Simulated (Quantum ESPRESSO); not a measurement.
# Sm2O3: which magnetic order is lowest, part 2 of 2

Does Sm2O3 prefer parallel or opposed moments, or none?

Quantum ESPRESSO 7.5; PBE; plane waves with SSSP 1.3 efficiency PBE potentials, no spin-orbit coupling.

So far, absolute magnetization (μB): step 2 (run 1 (ferro ++)) 10.7.

## 3. Run 2, typed as antiferro +−

The input, pw.py:

```python
from ase import Atoms
from ase.calculators.espresso import Espresso, EspressoProfile

atoms = Atoms(['Sm', 'Sm', 'O', 'O', 'O'],
    cell=[[3.77872254, 0.0, 0.0],
         [-1.88936127, 3.27246971, 0.0],
         [0.0, 0.0, 5.94231147]],
    scaled_positions=[[0.66666667, 0.33333333, 0.75159485],
         [0.33333333, 0.66666667, 0.24840515],
         [0.66666667, 0.33333333, 0.35458589],
         [0.33333333, 0.66666667, 0.64541411],
         [0.0, 0.0, 0.0]],
    pbc=True,
    magmoms=[5.0, -5.0, 0.0, 0.0, 0.0])
input_data = {
    'control': {'calculation': 'scf', 'prefix': 'pwscf', 'outdir': './tmp', 'disk_io': 'nowf', 'tprnfor': True, 'tstress': True},
    'system': {'ecutwfc': 55.0, 'ecutrho': 440.0, 'nbnd': 34, 'occupations': 'smearing', 'smearing': 'fd', 'degauss': 0.00367493, 'nspin': 2},
    'electrons': {'conv_thr': 1e-08, 'electron_maxstep': 150, 'mixing_beta': 0.3},
}
atoms.calc = Espresso(
    profile=EspressoProfile(command='mpirun -n 2 pw.x -nk 2', pseudo_dir='pseudo'),
    pseudopotentials={'O': 'O.pbe-n-kjpaw_psl.0.1.UPF', 'Sm': 'Sm.paw.z_16.atompaw.wentzcovitch.v1.2.upf'},
    input_data=input_data,
    kpts=(6, 6, 6),
    koffset=(0, 0, 0))
atoms.get_potential_energy()
energy = atoms.calc.results['free_energy']
print(f'free energy: {energy:.6f} eV')
print('site moments (muB):', atoms.get_magnetic_moments().round(3))
```

On the command line:

```
OMP_NUM_THREADS=1 python3 pw.py > pw.log
```

Output:

```text
[banner, memory and clock lines left out]
free energy: -18154.044961 eV
site moments (muB): [ 4.914e+00 -4.904e+00  5.200e-02 -5.600e-02 -3.000e-03]

--- espresso.pwo ---
Program PWSCF v.7.5 starts

Warning: card &CELL ignored
Warning: card &FCP ignored
Warning: card &RISM ignored

     file Sm.paw.z_16.atompaw.wentzcovitch.v1.2.upf: wavefunction(s)  6S 0P 5D 0D 4F 0F renormalized
     file Sm.paw.z_16.atompaw.wentzcovitch.v1.2.upf: wavefunction(s)  6S 0P 5D 0D 4F 0F renormalized
     file O.pbe-n-kjpaw_psl.0.1.UPF: wavefunction(s)  2P renormalized
     Message from routine setup:
     using ibrav=0 with symmetry is DISCOURAGED, use correct ibrav instead

     bravais-lattice index     =            0
     lattice parameter (alat)  =       7.1408  a.u.
     unit-cell volume          =     495.8755 (a.u.)^3
     number of atoms/cell      =            5
     number of atomic types    =            3
     number of electrons       =        50.00
     number of Kohn-Sham states=           34
     kinetic-energy cutoff     =      55.0000  Ry
     charge density cutoff     =     440.0000  Ry
     scf convergence threshold =      1.0E-08
     mixing beta               =       0.3000
     number of iterations used =            8  plain     mixing
     Exchange-correlation= SLA  PW   PBX  PBC
                           (   1   4   3   4   0   0   0)

     celldm(1)=   7.140751  celldm(2)=   0.000000  celldm(3)=   0.000000
     celldm(4)=   0.000000  celldm(5)=   0.000000  celldm(6)=   0.000000

     crystal axes: (cart. coord. in units of alat)
               a(1) = (   1.000000   0.000000   0.000000 )
               a(2) = (  -0.500000   0.866025   0.000000 )
               a(3) = (   0.000000   0.000000   1.572572 )

     reciprocal axes: (cart. coord. in units 2 pi/alat)
               b(1) = (  1.000000  0.577350 -0.000000 )
               b(2) = (  0.000000  1.154701  0.000000 )
               b(3) = (  0.000000 -0.000000  0.635901 )

     PseudoPot. # 1 for Sm read from file:
     Sm.paw.z_16.atompaw.wentzcovitch.v1.2.upf
     Pseudo is Projector augmented-wave + core cor, Zval = 16.0

     PseudoPot. # 2 for Sm read from file:
     Sm.paw.z_16.atompaw.wentzcovitch.v1.2.upf
     Pseudo is Projector augmented-wave + core cor, Zval = 16.0

     PseudoPot. # 3 for O  read from file:
     O.pbe-n-kjpaw_psl.0.1.UPF
     Pseudo is Projector augmented-wave + core cor, Zval =  6.0

     atomic species   valence    mass     pseudopotential
     Sm               16.00   150.36000     Sm( 1.00)
     Sm1              16.00   150.36000     Sm( 1.00)
     O                 6.00    15.99900     O ( 1.00)

     Starting magnetic structure
     atomic species   magnetization
     Sm              0.312
     Sm1            -0.312
     O               0.000

      6 Sym. Ops. (no inversion) found

   Cartesian axes

     site n.     atom                  positions (alat units)
         1        Sm     tau(   1) = (   0.5000000   0.2886751   1.1819367  )
         2        Sm1    tau(   2) = (  -0.0000000   0.5773503   0.3906349  )
         3        O      tau(   3) = (   0.5000000   0.2886751   0.5576117  )
         4        O      tau(   4) = (  -0.0000000   0.5773503   1.0149599  )
         5        O      tau(   5) = (   0.0000000   0.0000000   0.0000000  )

     number of k points=    34  Fermi-Dirac smearing, width (Ry)=  0.0037
                       cart. coord. in units 2pi/alat
        k(    1) = (   0.0000000   0.0000000   0.0000000), wk =   0.0046296
        k(    2) = (   0.0000000   0.0000000   0.1059835), wk =   0.0092593
        k(    3) = (   0.0000000   0.0000000   0.2119670), wk =   0.0092593
        k(    4) = (   0.0000000   0.0000000  -0.3179506), wk =   0.0046296
        k(    5) = (   0.0000000   0.1924501   0.0000000), wk =   0.0277778
        [... 29 further k-points ...]

     Dense  grid:    77277 G-vectors     FFT dimensions: (  48,  48,  75)

     Smooth grid:    27365 G-vectors     FFT dimensions: (  36,  36,  54)

     Generating pointlists ...
     new r_m :   0.2479 (alat units)  1.7703 (a.u.) for type    1
     new r_m :   0.2479 (alat units)  1.7703 (a.u.) for type    2
     new r_m :   0.2479 (alat units)  1.7703 (a.u.) for type    3

     Initial potential from superposition of free atoms

     starting charge      49.9888, renormalised to      50.0000
     Starting wfcs are   76 randomized atomic wfcs
     Checking if some PAW data can be deallocated...

     Self-consistent Calculation

     iteration #  1     ecut=    55.00 Ry     beta= 0.30
     Davidson diagonalization with overlap
     ethr =  1.00E-02,  avg # of iterations =  1.0

     total energy              =   -1331.68162110 Ry
     estimated scf accuracy    <       5.31681570 Ry

     total magnetization       =     3.25 Bohr mag/cell
     absolute magnetization    =    10.19 Bohr mag/cell

     iteration #  2     ecut=    55.00 Ry     beta= 0.30
     Davidson diagonalization with overlap
     ethr =  1.00E-02,  avg # of iterations =  5.3

     total energy              =   -1332.26168334 Ry
     estimated scf accuracy    <     105.49111896 Ry

     total magnetization       =    -0.00 Bohr mag/cell
     absolute magnetization    =     0.89 Bohr mag/cell

     [... further iterations left out ...]

     iteration # 37     ecut=    55.00 Ry     beta= 0.30
     Davidson diagonalization with overlap
     ethr =  5.32E-10,  avg # of iterations =  2.0

     total energy              =   -1334.29781083 Ry
     estimated scf accuracy    <       0.00000006 Ry

     total magnetization       =     0.01 Bohr mag/cell
     absolute magnetization    =    10.43 Bohr mag/cell

     iteration # 38     ecut=    55.00 Ry     beta= 0.30
     Davidson diagonalization with overlap
     ethr =  1.23E-10,  avg # of iterations =  2.6

     Magnetic moment per site  (integrated on atomic sphere of radius R)
     atom   1 (R=0.248)  charge= 11.5520  magn=  4.9138
     atom   2 (R=0.248)  charge= 11.5488  magn= -4.9044
     atom   3 (R=0.248)  charge=  6.1069  magn=  0.0523
     atom   4 (R=0.248)  charge=  6.1060  magn= -0.0556
     atom   5 (R=0.248)  charge=  5.9338  magn= -0.0030

     End of self-consistent calculation

     [... lines left out ...]
     the Fermi energy is    12.2226 ev

!    total energy              =   -1334.29781085 Ry
     total all-electron energy =     -1660.838488 Ry
     estimated scf accuracy    <          4.1E-09 Ry
     smearing contrib. (-TS)   =      -0.01008176 Ry
     internal energy E=F+TS    =   -1334.28772909 Ry

     The total energy is F=E-TS. E is the sum of the following terms:
     one-electron contribution =     -99.82604554 Ry
     hartree contribution      =      95.24998147 Ry
     xc contribution           =     -59.91912586 Ry
     ewald contribution        =    -343.07442627 Ry
     one-center paw contrib.   =    -926.71811289 Ry

     total magnetization       =     0.01 Bohr mag/cell
     absolute magnetization    =    10.43 Bohr mag/cell

     convergence has been achieved in  38 iterations

     Forces acting on atoms (cartesian axes, Ry/au):

     atom    1 type  1   force =     0.00000000   -0.00000000    0.02020284
     atom    2 type  2   force =     0.00000000    0.00000000   -0.01480627
     atom    3 type  3   force =     0.00000000   -0.00000000   -0.00145698
     atom    4 type  3   force =     0.00000000    0.00000000   -0.00237516
     atom    5 type  3   force =     0.00000000    0.00000000   -0.00156443

     Total force =     0.025251     Total SCF correction =     0.000087

     Computing stress (Cartesian axis) and pressure

          total   stress  (Ry/bohr**3)                   (kbar)     P=       27.55
   0.00019246   0.00000000   0.00000000           28.31        0.00        0.00
   0.00000000   0.00019246   0.00000000            0.00       28.31        0.00
   0.00000000   0.00000000   0.00017686            0.00        0.00       26.02
```

Run time: 5.1 min. Hardware: 2 MPI ranks of Intel Xeon Platinum 8559C (Emerald Rapids), shared host; peak memory 1.1 GiB.

Spin moment in the atom's sphere by atom:

```tsv
atom	spin moment in the atom's sphere (μB)
Sm1	4.91
Sm2	-4.90
O3	0.05
O4	-0.06
O5	0.00
```

Numbers from this step:

| Item | Value |
| --- | --- |
| smearing term TS | 0.1372 eV |
| pressure | 2.755 GPa |
| magnetization | 0.006 μB |
| absolute magnetization | 10.43 μB |
| final state | antiferromagnetic |

## 4. Run 3 (no spin polarisation)

Changes to pw.py since step 3:

```diff
@@ -12,7 +12,6 @@
          [0.0, 0.0, 0.0]],
-    pbc=True,
-    magmoms=[5.0, -5.0, 0.0, 0.0, 0.0])
+    pbc=True)
 input_data = {
     'control': {'calculation': 'scf', 'prefix': 'pwscf', 'outdir': './tmp', 'disk_io': 'nowf', 'tprnfor': True, 'tstress': True},
-    'system': {'ecutwfc': 55.0, 'ecutrho': 440.0, 'nbnd': 34, 'occupations': 'smearing', 'smearing': 'fd', 'degauss': 0.00367493, 'nspin': 2},
+    'system': {'ecutwfc': 55.0, 'ecutrho': 440.0, 'nbnd': 34, 'occupations': 'smearing', 'smearing': 'fd', 'degauss': 0.00367493},
     'electrons': {'conv_thr': 1e-08, 'electron_maxstep': 150, 'mixing_beta': 0.3},
@@ -28,2 +27 @@
 print(f'free energy: {energy:.6f} eV')
-print('site moments (muB):', atoms.get_magnetic_moments().round(3))
```

On the command line:

```
OMP_NUM_THREADS=1 python3 pw.py > pw.log
```

Output:

```text
     [... lines left out ...]
free energy: -18145.747575 eV
--- espresso.pwo ---
Program PWSCF v.7.5 starts
     [... lines left out ...]
     number of atoms/cell      =            5
     [... lines left out ...]
     number of electrons       =        50.00
     number of Kohn-Sham states=           34
     kinetic-energy cutoff     =      55.0000  Ry
     charge density cutoff     =     440.0000  Ry
     scf convergence threshold =      1.0E-08
     [... lines left out ...]
     12 Sym. Ops., with inversion, found
     [... lines left out ...]
     number of k points=    34  Fermi-Dirac smearing, width (Ry)=  0.0037
     [... lines left out ...]
     iteration # 26     ecut=    55.00 Ry     beta= 0.30
     [... lines left out ...]
     the Fermi energy is    13.0300 ev
!    total energy              =   -1333.68796420 Ry
     [... lines left out ...]
     estimated scf accuracy    <          5.7E-09 Ry
     smearing contrib. (-TS)   =      -0.03103763 Ry
     [... lines left out ...]
     convergence has been achieved in  26 iterations
     [... lines left out ...]
     Total force =     0.009270     Total SCF correction =     0.000241
     [... lines left out ...]
          total   stress  (Ry/bohr**3)                   (kbar)     P=      -35.12
     [... lines left out ...]
```

It took 1.8 min on 2 MPI ranks; peak memory 1 GiB.

This step gave:

| Item | Value |
| --- | --- |
| smearing term TS | 0.4223 eV |
| pressure | -3.512 GPa |
| final state | non-magnetic (no spin polarisation) |

## 5. What a mistake does

One input was spoiled on purpose, to see how the program answers.

The input, pw.in:

```
&CONTROL
  calculation = 'scf'
  prefix = 'pwscf'
  outdir = './tmp'
  pseudo_dir = './pseudo'
  disk_io = 'nowf'
  tprnfor = .true.
  tstress = .true.
/
&SYSTEM
  ibrav = 0
  nat = 5
  ntyp = 2
  ecutwfc = 55
  ecutrho = 440
  nbnd = 39
  occupations = 'smearing'
  smearing = 'fd'
  degauss = 0.00367493
  nspin = 2
  starting_magnetization(1) = 0.3125
  starting_magnetization(2) = 0
/
&ELECTRONS
  conv_thr = 1d-08
  electron_maxstep = 60
  mixing_beta = 0.003
  mixing_ndim = 1
/
ATOMIC_SPECIES
Sm    150.3600 Sm.paw.z_16.atompaw.wentzcovitch.v1.2.upf
O      15.9990 O.pbe-n-kjpaw_psl.0.1.UPF
CELL_PARAMETERS angstrom
   3.7787225356    0.0000000000    0.0000000000
  -1.8893612678    3.2724697097    0.0000000000
   0.0000000000    0.0000000000    5.9423114700
ATOMIC_POSITIONS crystal
Sm      0.6666666700    0.3333333300    0.7515948500
Sm      0.3333333300    0.6666666700    0.2484051500
O       0.6666666700    0.3333333300    0.3545858900
O       0.3333333300    0.6666666700    0.6454141100
O       0.0000000000    0.0000000000    0.0000000000
K_POINTS automatic
6 6 6 0 0 0
```

On the command line:

```
OMP_NUM_THREADS=1 mpirun -n 2 pw.x -nk 2 -in pw.in > pw.out
```

Output:

```text
     [... lines left out ...]
Program PWSCF v.7.5 starts
     [... lines left out ...]
     number of atoms/cell      =            5
     [... lines left out ...]
     number of electrons       =        50.00
     number of Kohn-Sham states=           39
     kinetic-energy cutoff     =      55.0000  Ry
     charge density cutoff     =     440.0000  Ry
     scf convergence threshold =      1.0E-08
     [... lines left out ...]
     12 Sym. Ops., with inversion, found
     [... lines left out ...]
     number of k points=    34  Fermi-Dirac smearing, width (Ry)=  0.0037
     [... lines left out ...]
     iteration # 37     ecut=    55.00 Ry     beta= 0.00
     [... lines left out ...]
[key lines of the parts left out:]
total energy              =   -1334.30679833 Ry
total magnetization       =    10.00 Bohr mag/cell
```

The job ended after 4 min (2 MPI ranks; peak memory 1 GiB).

Residual by cycle:

cycle, log10 residual and a bar from the least value:
```
        1        1.4 ##############################
        4        1.0 ##########################
        7        0.7 ########################
       11        0.3 ####################
       14        0.3 ####################
       17        0.2 ###################
       20        0.2 ###################
       23        0.2 ###################
       26        0.0 #################
       30       -0.6 ###########
       33       -0.6 ###########
       36       -1.9
```

The run was cut off at its time limit.

After 36 cycles the residual stands at 0.013.

The fault put into the input: mixing far too weak.

## 6. Ranking

An order is kept where moments of 0.15 μB or more survive with the typed signs; meshes match where a doubled cell samples the same k points as the first cell.

Orders:

```tsv
start	final state	typed order kept	energy over the lowest (meV a seeded atom)	largest site moment (μB)	net moment (μB a cell of the first run)	mesh matched	CPU time (s)
ferro ++	ferromagnetic	yes	0	4.925	10	yes	626.5
antiferro +-	antiferromagnetic	yes	80.77	4.914	0.006017	yes	605.2
no spin polarisation	non-magnetic	-	4229	0	0	yes	216
```

## 7. What came out

```
lowest state found      : ferromagnetic (from ferro ++)
largest site moment     : 4.93 μB
next state with moments : antiferromagnetic, 80.8 meV a seeded atom higher
state without moments   : 4229 meV a seeded atom higher
```

**Reading.** Forming the moments gains more than four times the spread of the orders, as local moments do. The smearing terms TS of the orders run from 45 to 69 meV a seeded atom, so the differences would change at a smaller width: an order with a larger TS is lowered more by the smearing. This is the lowest of 3 collinear or spinless starts, no proof of the ground state. Open 4f shells have many stationary orbital fillings, so the state need not be the lowest, and spin-only moments miss the orbital part. Without a U the 4f states are treated as itinerant, which they seldom are.

[Logs and program files are shortened in this print: banners, set-up blocks, solver, clock and traceback lines can be left out without a mark of their own.]

[Logs are printed without paths, hosts, clocks, repeated set-up lines and the standing remarks that a program may print on its own settings, such as how far it seeks lower states.]

[Hosts, paths, dates, database ids (printed as entryN), source tags and the programs' standing remarks are cut or masked in the printed files.]

[Where a cell is said to come from a database of computed structures, the database is the Materials Project.]
